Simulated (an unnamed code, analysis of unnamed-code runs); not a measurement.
# Charge state +1 of V_O (site 1) in TaAlO4 (C2/m), part 2 of 2

Aim: the structure, spin and electronic states of V_O (site 1) in TaAlO4 (C2/m) with charge +1. The model is a cell of 144 host atoms with 1 O taken out.

unnamed code; plane-wave PAW DFT, LDA; relaxation and single points of a defect supercell at fixed charge in a uniform background.

So far: The starting structure; Relaxation, LDA.

**3. Single point**

Level of this step: plane-wave PAW DFT, LDA; single point of a charged defect supercell on the structure relaxed with LDA (unnamed code).

This run also reports how far each state near the gap is spread, and the spin density at the nuclei.

Contents of qp1_M1.point/input.yaml:

```yaml
crystal:
  checkpoint: "../qp1_M1.relax_smeared.run"
  host: checkpoint
total_charge: 1
basis:
  ecutwfc: 420
  xc_grid: 2
hamiltonian:
  xc: lda
kpoints:
  mp_grid: { grid: [1, 1, 1] }
magnetization:
  spin_polarized: true
  initial_magnetization: 1
  spin_locking: { lock_magnetization: hard }
scf:
  occupations: { method: fermi_dirac, width: 0.01 }
  max_iter: 60
output:
  forces: true
  eigenvalues: true
  charged_corrections:
    epsilon: [[3.73, 0.0, 0.13], [0.0, 4.06, 0.0], [0.13, 0.0, 3.92]]
    static_epsilon: [[9.93, 0.0, 0.99], [0.0, 13.23, 0.0], [0.99, 0.0, 9.87]]
    defect_position: [0.31406, 0.44218, 0.56699]
  eigenstates: { localisation: true }
  populations: true
  efg: {}
  band_densities: [{ bands: [v1, v1] }, { bands: [c1, c1] }]
  write_density: true
  write_potential: true
  volumetric_format: npy
checkpoint:
  write: "../qp1_M1.point.run"
  compress: false
  write_wavefunctions: false
  write_every: 100000
```

Run with:

```
$ dft run input.yaml --threads 4 --pin off --max-ram 15073MiB --backend cpu --events-out ev --progress --plain --runs-dir out
```

Numbers of over 12 decimals in the logs are rounded to 6 here.

Output:

```text
[...]
crystal.checkpoint: the structure is that of <dir>, a `relax` run, at its step 7: its result, under lda at a charge of 1 e; 143 atoms read, 0 with a starting moment; no density is read with it (checkpoint.read); crystal.structure_sha256 for this input is
Ta: output.efg is read without spin–orbit coupling, which moves field gradients at and beside such atoms by some per cent and up to a factor of two; PAW files take it under magnetization.noncollinear and magnetization.spin_orbit
[...]
Crystal: 143 atoms, lattice volume = 1653.765 Å³
Basis set: ecut = 420 eV, 32329 PW (Γ), exchange–correlation on 160×180×180 points (8 copies of the dense FFT grid, shifted against one another)
Bands: 620, of which v1, the nominal top of the filled ones, is band 477 counted from 1 (476 counted from 0)
Symmetry: 1 space group operations
[...]
k-points: 1
[...]
Starting moments: Σ|m| = 1 μB on 143 of 143 sites
[...]
SCF iter   1: F=—  HF=-297677.783571 eV  |F-HF|=—  |Δ(HF+E_count)|=         —  Δρ=3.95e-2 (↑3.92e-2 ↓3.95e-2)  dr2=1.08e2  dr2_m=1.38e-1  M=1.000 μB ∫|m|=1.068 μB  β_m=0.30  ethr=3.10e-3  ⟨swp⟩=6.0  Hψ=4818  notcnv=0  defer=194
[...]
SCF iter  14: F=-297640.078498 eV  HF=-297640.078498 eV  |F-HF|=1.69e-9  |Δ(HF+E_count)|=   8.56e-8  Δρ=3.57e-7 (↑3.57e-7 ↓3.43e-7)  dr2=7.86e-9  dr2_m=3.75e-11  M=1.000 μB ∫|m|=1.054 μB  ethr=1.05e-11  ⟨swp⟩=6.0  Hψ=7386  notcnv=0
SCF 1 converged in 14 iterations: F = -297640.078498 eV  dr2 = 7.86e-9
[...]
SCF converged after 14 iterations
Stability checked in part: among states of this total moment the steps that led to this state did not find it unstable. No probe was made; neither looks for a lower state of another moment (fixed_total_moment; see scf.lower_state_search)
Magnetization: 1.0000 μB (477.0000 up, 476.0000 down)
Absolute magnetization: 1.0552 μB (∫|ρ↑−ρ↓|, with the PAW one-centre terms)
[...]
Per-site moments (μB) at R_I (Å): [(0.010299, 0.734574), (9.022225583756186e-5, 0.747299), (0.000701079, 0.748413), [... 140 left out ...]
Free energy (F): -297640.078498 eV
[...]
Internal energy: -297640.078498 eV  (E = F + TS)
E sigma→0 (E₀):  -297640.078498 eV
Fermi energy:    9.234983 (↑ 9.562606, ↓ 8.093189) eV
[...]
--- Forces (eV/Å), atoms counted from 1 ---
  atom   1  Ta    -0.00024070    -0.00011242     0.00568728
  atom   2  Ta     0.00235649     0.00327252    -0.00017234
  [... 2 atoms left out ...]
  atom   5  O     -0.00034111     0.00051665    -0.00021592
  [... 6 atoms left out ...]
  atom  12  O     -0.00263819    -0.00012268    -0.00697364
  [... 2 atoms left out ...]
  atom  15  Al     0.00047925     0.00065871    -0.00612727
  [... 5 atoms left out ...]
  atom  21  O     -0.00036342    -0.00033670     0.00739985
  [... 30 atoms left out ...]
  atom  52  O     -0.00014394     0.00057222     0.00011921
  [... 17 atoms left out ...]
  atom  70  O      0.00013660     0.00199766     0.00027901
  [... 8 atoms left out ...]
  atom  79  O     -0.00300111     0.00071894    -0.00529670
  [... 5 atoms left out ...]
  atom  85  Ta    -0.00045106    -0.00103103     0.00351366
  [... 6 atoms left out ...]
  atom  92  O      0.00213124    -0.00008713     0.00145215
  [... 51 atoms left out ...]
  max |Σ_I F_I| component: 3.71e-5 eV/Å
--- PAW observables at the nuclei: V_zz in 10²¹ V/m², potentials from the cell's mean, atoms counted from 1 ---
  atom   1  Ta V_zz =   -17.115636   η = 0.6385   by run symmetry: allowed
            electrostatic potential = -14486.504546 V   contact ρ = 8123767.588121 e/Å³   contact ρ_s (e/Å³): all electrons +0.222700, valence +0.202691
  [... 6 lines on atoms farther from the defect left out ...]
  atom   5  O  V_zz =    +3.469087   η = 0.9574   by run symmetry: allowed
[...]
atom  12  O  V_zz =    -1.215226   η = 0.5171   by run symmetry: allowed
[...]
atom  15  Al V_zz =    +3.147666   η = 0.5890   by run symmetry: allowed
[...]
atom  21  O  V_zz =    +2.024181   η = 0.7224   by run symmetry: allowed
[...]
atom  52  O  V_zz =    +3.471071   η = 0.9595   by run symmetry: allowed
[...]
atom  70  O  V_zz =    -1.820337   η = 0.2955   by run symmetry: allowed
[...]
atom  79  O  V_zz =    +2.346161   η = 0.5397   by run symmetry: allowed
[...]
atom  85  Ta V_zz =   +60.825683   η = 0.1486   by run symmetry: allowed
[...]
atom  92  O  V_zz =    +1.871029   η = 0.2587   by run symmetry: allowed
[...]
F Makov-Payne    = n/a  (the rows are of the electrons' constant alone; dft place-levels tells what screens the charge)
[...]
--- Band table (eV) ---
[...]
--- Löwdin populations: 143 sites ---
  site symbol       q [e]    m [muB]
     0     Ta     11.3305     0.0820
     1     Ta     11.2749     0.0004
  [... 2 atoms left out ...]
     4      O      6.6484     0.0054
  [... 6 atoms left out ...]
    11      O      6.7397     0.0193
  [... 2 atoms left out ...]
    14     Al      1.8894     0.1240
  [... 5 atoms left out ...]
    20      O      6.6251     0.0176
  [... 30 atoms left out ...]
    51      O      6.6487     0.0054
  [... 17 atoms left out ...]
    69      O      6.7564     0.0044
  [... 8 atoms left out ...]
    78      O      6.6359     0.0236
  [... 5 atoms left out ...]
    84     Ta     11.4652     0.5386
  [... 6 atoms left out ...]
    91      O      6.5782     0.0022
  [... 51 atoms left out ...]
  spilling = 0.005796 (of n_electrons = 953.000000)
--- Band densities, each state counted as filled ---
  window                                       electrons  max residual (eV)  cut levels
  bands: [v1, v1]                    1.000000 + 1.000000             5.4e-5           0
  bands: [c1, c1]                    1.000000 + 1.000000             3.1e-5           0
```

It took 2.5 min on 4 threads of Arm Neoverse V1, shared host; peak memory 4.7 GiB; 9.7 min of CPU time.

From eigenstates.tsv, first k-point; energies on the run's zero. The participation number counts the atoms that a state is spread over, of 143; bands count from 0.

| spin | band | energy (eV) | occupation | participation | largest share on | share |
| --- | --- | --- | --- | --- | --- | --- |
| down | 470 | 6.412 | 1.00 | 39.0 | O33 | 0.08 |
| down | 471 | 6.426 | 1.00 | 49.4 | O69 | 0.06 |
| down | 472 | 6.438 | 1.00 | 39.5 | O124 | 0.06 |
| down | 473 | 6.463 | 1.00 | 35.1 | O104 | 0.06 |
| down | 474 | 6.533 | 1.00 | 52.2 | O80 | 0.05 |
| down | 475 | 6.546 | 1.00 | 55.5 | O32 | 0.04 |
| down | 476 | 9.638 | 0.00 | 5.1 | Ta85 | 0.41 |
| down | 477 | 10.530 | 0.00 | 3.9 | Ta85 | 0.49 |
| down | 478 | 10.742 | 0.00 | 34.0 | Ta1 | 0.09 |
| down | 479 | 10.806 | 0.00 | 43.6 | Ta13 | 0.05 |
| down | 480 | 10.995 | 0.00 | 45.6 | Ta132 | 0.05 |
| up | 471 | 6.424 | 1.00 | 49.4 | O69 | 0.07 |
| up | 472 | 6.437 | 1.00 | 36.8 | O124 | 0.07 |
| up | 473 | 6.462 | 1.00 | 35.1 | O104 | 0.06 |
| up | 474 | 6.532 | 1.00 | 51.8 | O80 | 0.05 |
| up | 475 | 6.543 | 1.00 | 55.4 | O32 | 0.04 |
| up | 476 | 8.832 | 1.00 | 4.9 | Ta85 | 0.42 |
| up | 477 | 10.293 | 0.00 | 3.2 | Ta85 | 0.54 |
| up | 478 | 10.722 | 0.00 | 31.2 | Ta1 | 0.10 |
| up | 479 | 10.801 | 0.00 | 39.9 | Ta13 | 0.05 |
| up | 480 | 10.992 | 0.00 | 42.8 | Ta132 | 0.05 |
| up | 481 | 11.039 | 0.00 | 44.7 | Ta13 | 0.06 |

Under LDA at the zone centre alone, the highest filled state is spin up, spread over 5 of 143 atoms, and the lowest empty one, 0.81 eV above it, is spin down, spread over 5 of 143 atoms.

Valence electrons by atom (Löwdin), nearest atoms first, with the excess over far atoms of the same element, which can also hold differences between inequivalent host sites (the log counts sites from 0):

| atom | distance from the centre (Å) | electrons | excess |
| --- | --- | --- | --- |
| Ta85 | 1.97 | 11.465 | 0.189 |
| Al15 | 1.99 | 1.889 | 0.065 |
| Ta1 | 2.30 | 11.331 | 0.054 |
| O12 | 2.45 | 6.740 | 0.076 |
| O79 | 2.45 | 6.636 | -0.028 |
| O21 | 2.53 | 6.625 | -0.039 |
| O52 | 2.76 | 6.649 | -0.015 |
| O5 | 2.76 | 6.648 | -0.015 |

The largest moments in the atoms' spheres: Ta85 0.11, O94 0.04, O79 0.03, O12 0.02, O21 0.02, O10 0.01 μB.

Isotropic hyperfine couplings from the contact spin densities (Fermi contact term with core polarisation, no dipolar part), the largest:

| atom | isotope | distance from the centre (Å) | contact spin density (e/Å³) | A (MHz) |
| --- | --- | --- | --- | --- |
| Ta85 | 181Ta | 1.97 | 18.9 | 1519.0 |
| Al75 | 27Al | 4.19 | 0.194 | 33.5 |
| Al15 | 27Al | 1.99 | 0.180 | 31.1 |
| O21 | 17O | 2.53 | 0.256 | -23.0 |
| O94 | 17O | 3.85 | 0.246 | -22.1 |
| Ta1 | 181Ta | 2.30 | 0.223 | 17.9 |
| Ta13 | 181Ta | 4.23 | 0.202 | 16.2 |
| O10 | 17O | 4.08 | 0.149 | -13.4 |
| O79 | 17O | 2.45 | 0.135 | -12.1 |
| Al3 | 27Al | 5.87 | 0.0510 | 8.8 |

Spin density in the ab plane at fractional z = 0.567, through the centre, with atoms of Al and O within 0.45 Å of it.

Values in e/Å³, 13 rows by 16 columns, each cell a mean:
```
0.00 0.00 0.00 0.00 0.00 0.00 0.00 0.00 0.00 0.00 0.00 0.00 0.00 0.00 0.00 0.00
0.00 0.00 0.00 0.00 0.00 0.00 0.00 0.00 0.00 0.00 0.00 0.00 0.00 0.00 0.00 0.00
0.00 0.00 0.00 0.00 0.00 0.00 0.01 0.01 0.00 0.00 0.00 0.00 0.00 0.00 0.00 0.00
0.00 0.00 0.00 0.00 0.00 0.00 0.02 0.01 0.00 0.00 0.00 0.00 0.00 0.00 0.00 0.00
0.00 0.00 0.00 0.00 0.00 0.02 0.02 0.00 0.00 0.00 0.00 0.00 0.00 0.00 0.00 0.00
0.00 0.00 0.00 0.00 0.02 0.07 0.04 0.01 0.00 0.00 0.00 0.00 0.00 0.00 0.00 0.00
0.00 0.00 0.00 0.02 0.07 0.14 0.07 0.01 0.00 0.00 0.00 0.00 0.00 0.00 0.00 0.00
0.00 0.00 0.00 0.02 0.05 0.05 0.02 0.00 0.00 0.00 0.00 0.00 0.00 0.00 0.00 0.00
0.00 0.00 0.00 0.01 0.02 0.01 0.00 0.00 0.00 0.00 0.00 0.00 0.00 0.00 0.00 0.00
0.00 0.00 0.00 0.00 0.00 0.00 0.00 0.00 0.00 0.00 0.00 0.00 0.00 0.00 0.00 0.00
0.00 0.00 0.00 0.00 0.00 0.00 0.00 0.00 0.00 0.00 0.00 0.00 0.00 0.00 0.00 0.00
0.00 0.00 0.00 0.00 0.00 0.00 0.00 0.00 0.00 0.00 0.00 0.00 0.00 0.00 0.00 0.00
0.00 0.00 0.00 0.00 0.00 0.00 0.00 0.00 0.00 0.00 0.00 0.00 0.00 0.00 0.00 0.00
```
Columns run along a (11.2 Å), rows up along b (12.6 Å). Atoms in or near the plane, at fractional coordinates: Al at (0.26, 0.29), O at (0.21, 0.14), O at (0.09, 0.26), Al at (0.26, 0.80), O at (0.21, 0.64), O at (0.31, 0.94), O at (0.09, 0.76), Al at (0.60, 0.30), O at (0.55, 0.14), O at (0.65, 0.44), O at (0.42, 0.26), Al at (0.60, 0.80), O at (0.55, 0.64), O at (0.65, 0.94) and more.

Electrostatic potential energy in the ab plane at fractional z = 0.567, through the centre, with atoms of Al and O within 0.45 Å of it. With pseudopotentials it is smooth inside the atoms' cores, unlike the true potential.

Values in eV, 13 rows by 16 columns, each cell a mean:
```
-17  12  14  13 -13 -29   7  13  13   0 -32  -3  13  14   9 -26
  5  13  13   9  -6  -2  12  13  11   0  -8   9  13  13   5 -10
 -1 -15  -2  -5  -4  -3 -10 -10   0  -4  -6  -4 -16   2  -5  -6
 -1 -18   2  -1   0   4 -18  -5   3  -2   4 -11 -13   5  -2   2
-11  -7   2 -17   1  -8 -14   2 -12  -6  -1 -12  -1  -4 -14   3
-28  -9   6   3   1 -21 -16   5   3   4 -17 -25  -1   6   4  -8
-10  10  13  12   9   6   9  12  13   7 -15  -2  11  13  11  -9
 -7  13  14  12  11  11  12  14  13  -2 -24   4  14  14   7 -24
  4   7   9   3  -4   1   8   8   6  -3  -4   7   6   9  -2  -5
 -5 -32  -8  -7  -5  -2 -28 -18  -2  -5  -2 -16 -29  -1  -6  -4
  2  -1   7  -2   3   5  -3   6   1   0   7  -1   2   5  -3   7
-28 -14   1 -14   0 -21 -24   0 -12  -4 -14 -28  -6  -6 -10  -5
-13   2  11  11   3 -13  -4   9  12   7  -9  -9   7  12   9  -4
```
Columns run along a (11.2 Å; values clipped at the 3rd and 97th percentile), rows up along b (12.6 Å). Atoms in or near the plane, at fractional coordinates: Al at (0.26, 0.29), O at (0.21, 0.14), O at (0.09, 0.26), Al at (0.26, 0.80), O at (0.21, 0.64), O at (0.31, 0.94), O at (0.09, 0.76), Al at (0.60, 0.30), O at (0.55, 0.14), O at (0.65, 0.44), O at (0.42, 0.26), Al at (0.60, 0.80), O at (0.55, 0.64), O at (0.65, 0.94) and more.

Valence density in the ab plane at fractional z = 0.567, through the centre, with atoms of Al and O within 0.45 Å of it. It is the smooth field of the valence electrons, not physical close to the nuclei.

Values in e/Å³, 13 rows by 16 columns, each cell a mean:
```
2.8 0.2 0.0 0.2 2.5 4.5 0.6 0.0 0.1 1.3 5.1 1.4 0.1 0.0 0.5 4.3
0.5 0.1 0.1 0.2 1.1 1.0 0.2 0.1 0.1 0.7 1.3 0.3 0.1 0.1 0.4 1.5
0.7 3.1 1.3 0.2 0.1 0.4 2.4 2.3 0.3 0.1 0.2 1.4 3.0 0.7 0.1 0.1
1.2 3.3 0.8 0.3 0.2 0.6 3.1 1.6 0.3 0.3 0.3 2.2 2.6 0.4 0.3 0.2
1.1 0.7 0.7 2.5 0.9 0.9 1.3 0.5 2.1 1.5 0.5 1.2 0.5 1.4 2.3 0.6
2.3 0.9 0.5 0.9 0.4 1.7 1.3 0.4 0.9 0.5 1.3 2.1 0.5 0.7 0.6 0.8
1.8 0.2 0.0 0.0 0.1 0.2 0.1 0.0 0.1 0.5 2.4 1.1 0.1 0.0 0.2 1.9
1.9 0.1 0.0 0.0 0.1 0.1 0.0 0.0 0.1 1.4 4.2 0.9 0.1 0.0 0.6 3.9
0.3 0.6 0.4 0.1 0.1 0.1 0.5 0.6 0.2 0.2 0.3 0.3 0.7 0.3 0.2 0.3
1.3 5.1 1.6 0.2 0.1 0.6 4.4 3.0 0.3 0.1 0.3 2.8 4.6 0.7 0.1 0.2
0.6 0.9 0.4 0.9 0.5 0.4 1.0 0.5 0.9 0.9 0.3 0.8 0.7 0.6 1.2 0.4
2.3 1.1 0.9 2.2 0.7 1.7 1.9 0.6 2.2 1.3 1.2 2.4 0.7 1.5 2.0 0.8
1.3 0.3 0.1 0.2 0.3 1.3 0.7 0.1 0.2 0.2 1.0 1.0 0.2 0.1 0.2 0.7
```
Columns run along a (11.2 Å), rows up along b (12.6 Å). Atoms in or near the plane, at fractional coordinates: Al at (0.26, 0.29), O at (0.21, 0.14), O at (0.09, 0.26), Al at (0.26, 0.80), O at (0.21, 0.64), O at (0.31, 0.94), O at (0.09, 0.76), Al at (0.60, 0.30), O at (0.55, 0.14), O at (0.65, 0.44), O at (0.42, 0.26), Al at (0.60, 0.80), O at (0.55, 0.64), O at (0.65, 0.94) and more.

From the caveats of place-levels on the LDA run of this state at the zone centre alone, each cut to its opening words:

- charge +1 (1 μB): its only k-point is the zone centre, where a defect's energies can be off by tenths of an eV or more
- charge +1 (1 μB): flagged: stability check not made

**4. Summary of results**

* charge: +1
* total moment: 1.00 μB, locked in the input
* energy gained in the first finished relaxation of this state as set up: 11.54 eV, from the randomly displaced start
* largest displacement from the ideal sites: 0.16 Å
* atoms nearest to the centre: Ta 1.97, Al 1.99, Ta 2.30, O 2.45, O 2.45, O 2.53 Å
* correction by place-levels, image charge and alignment (LDA): 0.10 eV
* highest filled state at the first k-point: spin up, spread over 5 of 143 atoms
* lowest empty state at the first k-point: 0.81 eV above it, spin down, spread over 5 of 143 atoms
* largest contact hyperfine coupling: 1519 MHz (181Ta, Ta85)

At charge +1 the cell relaxes by 11.54 eV from its start (a figure that depends in part on that start) in its first finished relaxation; after the last one (LDA) atoms stand up to 0.16 Å from the ideal sites; at the first k-point the highest filled state is spread over 5 of 143 atoms and the lowest empty one lies 0.81 eV above it. place-levels (LDA) holds charge +1 at 1 μB, and puts (+1/0) at 2.59 eV above the valence top, with a gap of 4.11 eV. The energy fell by 11.540 eV from the randomly displaced start; against the sites as typed, Al15 ends farthest off, by 0.16 Å, once the mean shift is taken out. Against a neutral run at the same places, place-levels reads the difference in charge as narrow (1.46 Å where it is widest against the cell, wide from 1.99 Å); the carrier so read can be that of either run. Limits: sampling at the zone centre alone can move energies of charged and open-shell states by tenths of an eV or more in cells of this size; LDA makes the gap too small and tends to spread out bound carriers; spin–orbit coupling, which can matter with heavy atoms, is left out.

[Logs are printed without paths, hosts, clocks, repeated set-up lines and the standing remarks that a program may print on its own settings, such as how far it seeks lower states.]

[Hosts, paths, dates, database ids (printed as entryN), source tags and the programs' standing remarks are cut or masked in the printed files.]

[A defect's name tells the site on which it was built; relaxed atoms can leave that site.]

[For some hosts the program warned that the k-mesh of the response run may be too coarse for force constants and the static dielectric constant; such warnings are not shown here.]
